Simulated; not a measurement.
**A convergence test on CuCl (Nantokite): wavefunction cutoff**

Aim: see how gap, energy and time of CuCl (Nantokite) follow the wavefunction cutoff.

Method: DFT, PBE, plane waves, PAW; PAW set soft_1.

Report form: the programs' logs are mostly left out.

The database entry behind the starting cell differs from later determinations by our own check (0.1 to 0.3 % short, probably kX units), so it need not match the best structure at ambient conditions.

**1. Starting point**

It takes space group F-43m (No. 216, cubic). Conventional cell: a = 5.406 Å, b = 5.406 Å, c = 5.406 Å, α = 90.00°, β = 90.00°, γ = 90.00°. Cu has 4 Cl at 2.34 Å nearest. Nearest to Cl lie 4 Cu at 2.34 Å. Farther neighbours and most contacts between anions are not listed.

The cell and positions come from the Crystallography Open Database and are kept as given unless a step says otherwise.

**2. Wavefunction cutoff: 190 eV**

The input, input.yaml:

```yaml
crystal:
  lattice:
    - [0.0, 2.70285, 2.70285]
    - [2.70285, 0.0, 2.70285]
    - [2.70285, 2.70285, 0.0]
  atoms:
    - { symbol: Cu, position: [0.0, 0.0, 0.0] }
    - { symbol: Cl, position: [0.25, 0.25, 0.25] }
kpoints:
  mp_grid: { grid: [8, 8, 8] }
  band_path:
    path:
      - [0.0, 0.0, 0.0]
      - [-0.5, -0.5, 0.0]
      - [-0.375, -0.375, 0.25]
      - [-0.375, 0.0, 0.375]
      - [0.0, 0.0, 0.5]
      - [-0.5, -0.25, 0.25]
    npoints: 1
hamiltonian:
  xc: pbe
  pseudopotentials: { kind: paw, paw: { folder: soft_1 } }
scf:
  occupations: { method: fermi_dirac, width: 0.02 }
  n_extra_bands: 4
  max_iter: 80
output:
  eigenvalues: true
  write_density: true
  write_potential: true
  elf: true
  volumetric_format: npy
basis:
  ecutwfc: 190.0
```

Launch:

```bash
$ dft run input.yaml --threads 3 --pin off --max-ram 92160MiB --backend cuda --events-out ev --progress --plain --runs-dir out --devices 1 --max-vram 13GiB
```

It took 6.1 s on 1 × NVIDIA H100 80GB HBM3 (shared by 6 runs) with 3 threads of AMD EPYC 7R13 (Zen 3), shared host; peak memory 0.88 GiB; 3 s of CPU time.

This step gave:

```yaml
gap: 1.899 eV
valence_top_at: k = (0.000, 0.125, -0.125)
conduction_bottom_at: Γ
least_direct_gap: 2.029 eV
```

The gap is indirect, with the least direct gap 0.13 eV higher.

**3. Wavefunction cutoff: 290 eV**

Changes to input.yaml since step 2:

```diff
@@ -23,3 +23,3 @@
 scf:
-  occupations: { method: fermi_dirac, width: 0.02 }
+  occupations: { method: fixed }
   n_extra_bands: 4
@@ -28,7 +28,3 @@
   eigenvalues: true
-  write_density: true
-  write_potential: true
-  elf: true
-  volumetric_format: npy
 basis:
-  ecutwfc: 190.0
+  ecutwfc: 290.0
```

Elapsed: 6.8 s, on 1 × NVIDIA H100 80GB HBM3 (shared by 6 runs) with 3 threads; peak memory 0.88 GiB.

Numbers from this step:

| Item | Value |
| --- | --- |
| gap | 0.6104 eV |
| valence top at | Γ |
| conduction bottom at | Γ |
| least direct gap | 0.6104 eV |

The gap is 0.610 eV, −1.289 eV from the run before at this level.

**4. Wavefunction cutoff: 420 eV (the default)**

input.yaml, the sections that differ from step 3:

```yaml
kpoints:
  mp_grid: { grid: [8, 8, 8] }
  band_path:
    path:
      - [[0.0, 0.0, 0.0], [-0.5, -0.5, 0.0], [-0.375, -0.375, 0.25]]
      - [[-0.375, 0.0, 0.375], [0.0, 0.0, 0.0], [0.0, 0.0, 0.5], [-0.5, -0.25, 0.25], [-0.5, -0.5, 0.0]]
    npoints: 10
scf:
  occupations: { method: fermi_dirac, width: 0.02 }
  n_extra_bands: 4
output:
  eigenvalues: true
  write_density: true
  write_potential: true
  elf: true
  volumetric_format: npy
# crystal, hamiltonian: as in step 3
# basis: removed
```

The job ended after 5.5 s (1 × NVIDIA H100 80GB HBM3 (shared by 6 runs) with 3 threads; peak memory 0.9 GiB; 3 s of CPU time).

This step gave:

```yaml
gap: 0.5417 eV
valence_top_at: Γ
conduction_bottom_at: Γ
least_direct_gap: 0.5417 eV
```

The gap is 0.542 eV, −0.069 eV from the run before at this level.

**5. Wavefunction cutoff: 630 eV**

input.yaml, the sections that differ from step 4:

```yaml
kpoints:
  mp_grid: { grid: [8, 8, 8] }
  band_path:
    path:
      - [0.0, 0.0, 0.0]
      - [-0.5, -0.5, 0.0]
      - [-0.375, -0.375, 0.25]
      - [-0.375, 0.0, 0.375]
      - [0.0, 0.0, 0.5]
      - [-0.5, -0.25, 0.25]
    npoints: 1
scf:
  occupations: { method: fixed }
  n_extra_bands: 4
  max_iter: 80
basis:
  ecutwfc: 630.0
# crystal, hamiltonian, output: as in step 4
```

Elapsed: 9.7 s, on 1 × NVIDIA H100 80GB HBM3 (shared by 6 runs) with 3 threads; peak memory 0.89 GiB; 2.9 s of CPU time.

This step gave:

```yaml
gap: 0.5483 eV
valence_top_at: Γ
conduction_bottom_at: Γ
least_direct_gap: 0.5483 eV
```

The gap is 0.548 eV, +0.007 eV from the run before at this level.

**6. The series**

Differences are against the last row; a negative gap means that bands overlap, and a run with a band path holds that path's time. Times are wall times on 1 × NVIDIA H100 80GB HBM3 (shared by 6 runs) with 3 threads of AMD EPYC 7R13 (Zen 3), shared host, good to a factor of about two.

```tsv
wavefunction cutoff	gap (eV)	direct gap (eV)	gap error (eV)	energy error (meV/atom)	irreducible k	time
190 eV	1.899	2.029	+1.351	+6505.0	29	6.1 s
290 eV	0.610	0.610	+0.062	+101.5	29	6.8 s
420 eV	0.542	0.542	−0.007	+3.2	29	5.5 s
630 eV	0.548	0.548	+0.000	+0.0	29	9.7 s
```

**7. What came out**

- 190 eV: 1.899 eV
- 290 eV: 0.610 eV
- 420 eV: 0.542 eV
- 630 eV: 0.548 eV

What this shows: The gap holds to 0.02 eV from 420 eV on. At 190 eV the gap is off by +1.351 eV and the energy by +6505 meV/atom. The runs have no spin polarisation. For a closed low-spin shell that is the natural state; where a d or f shell is open it is a constraint, and the gap is then not the crystal's own.

[Paths, hosts, dates, memory and timing lines, banners, echoed tables and standing remarks are left out of the program output.]

[Logs are printed without paths, hosts, clocks, repeated set-up lines and the standing remarks that a program may print on its own settings, such as how far it seeks lower states.]

[Runs of the session that timed out or met a known fault of the program may be left out.]

[Cells called generated may have been cut or substituted from an entry of the Crystallography Open Database or the Materials Project.]

[Hosts, paths, dates, database ids (printed as entryN), source tags and the programs' standing remarks are cut or masked in the printed files.]
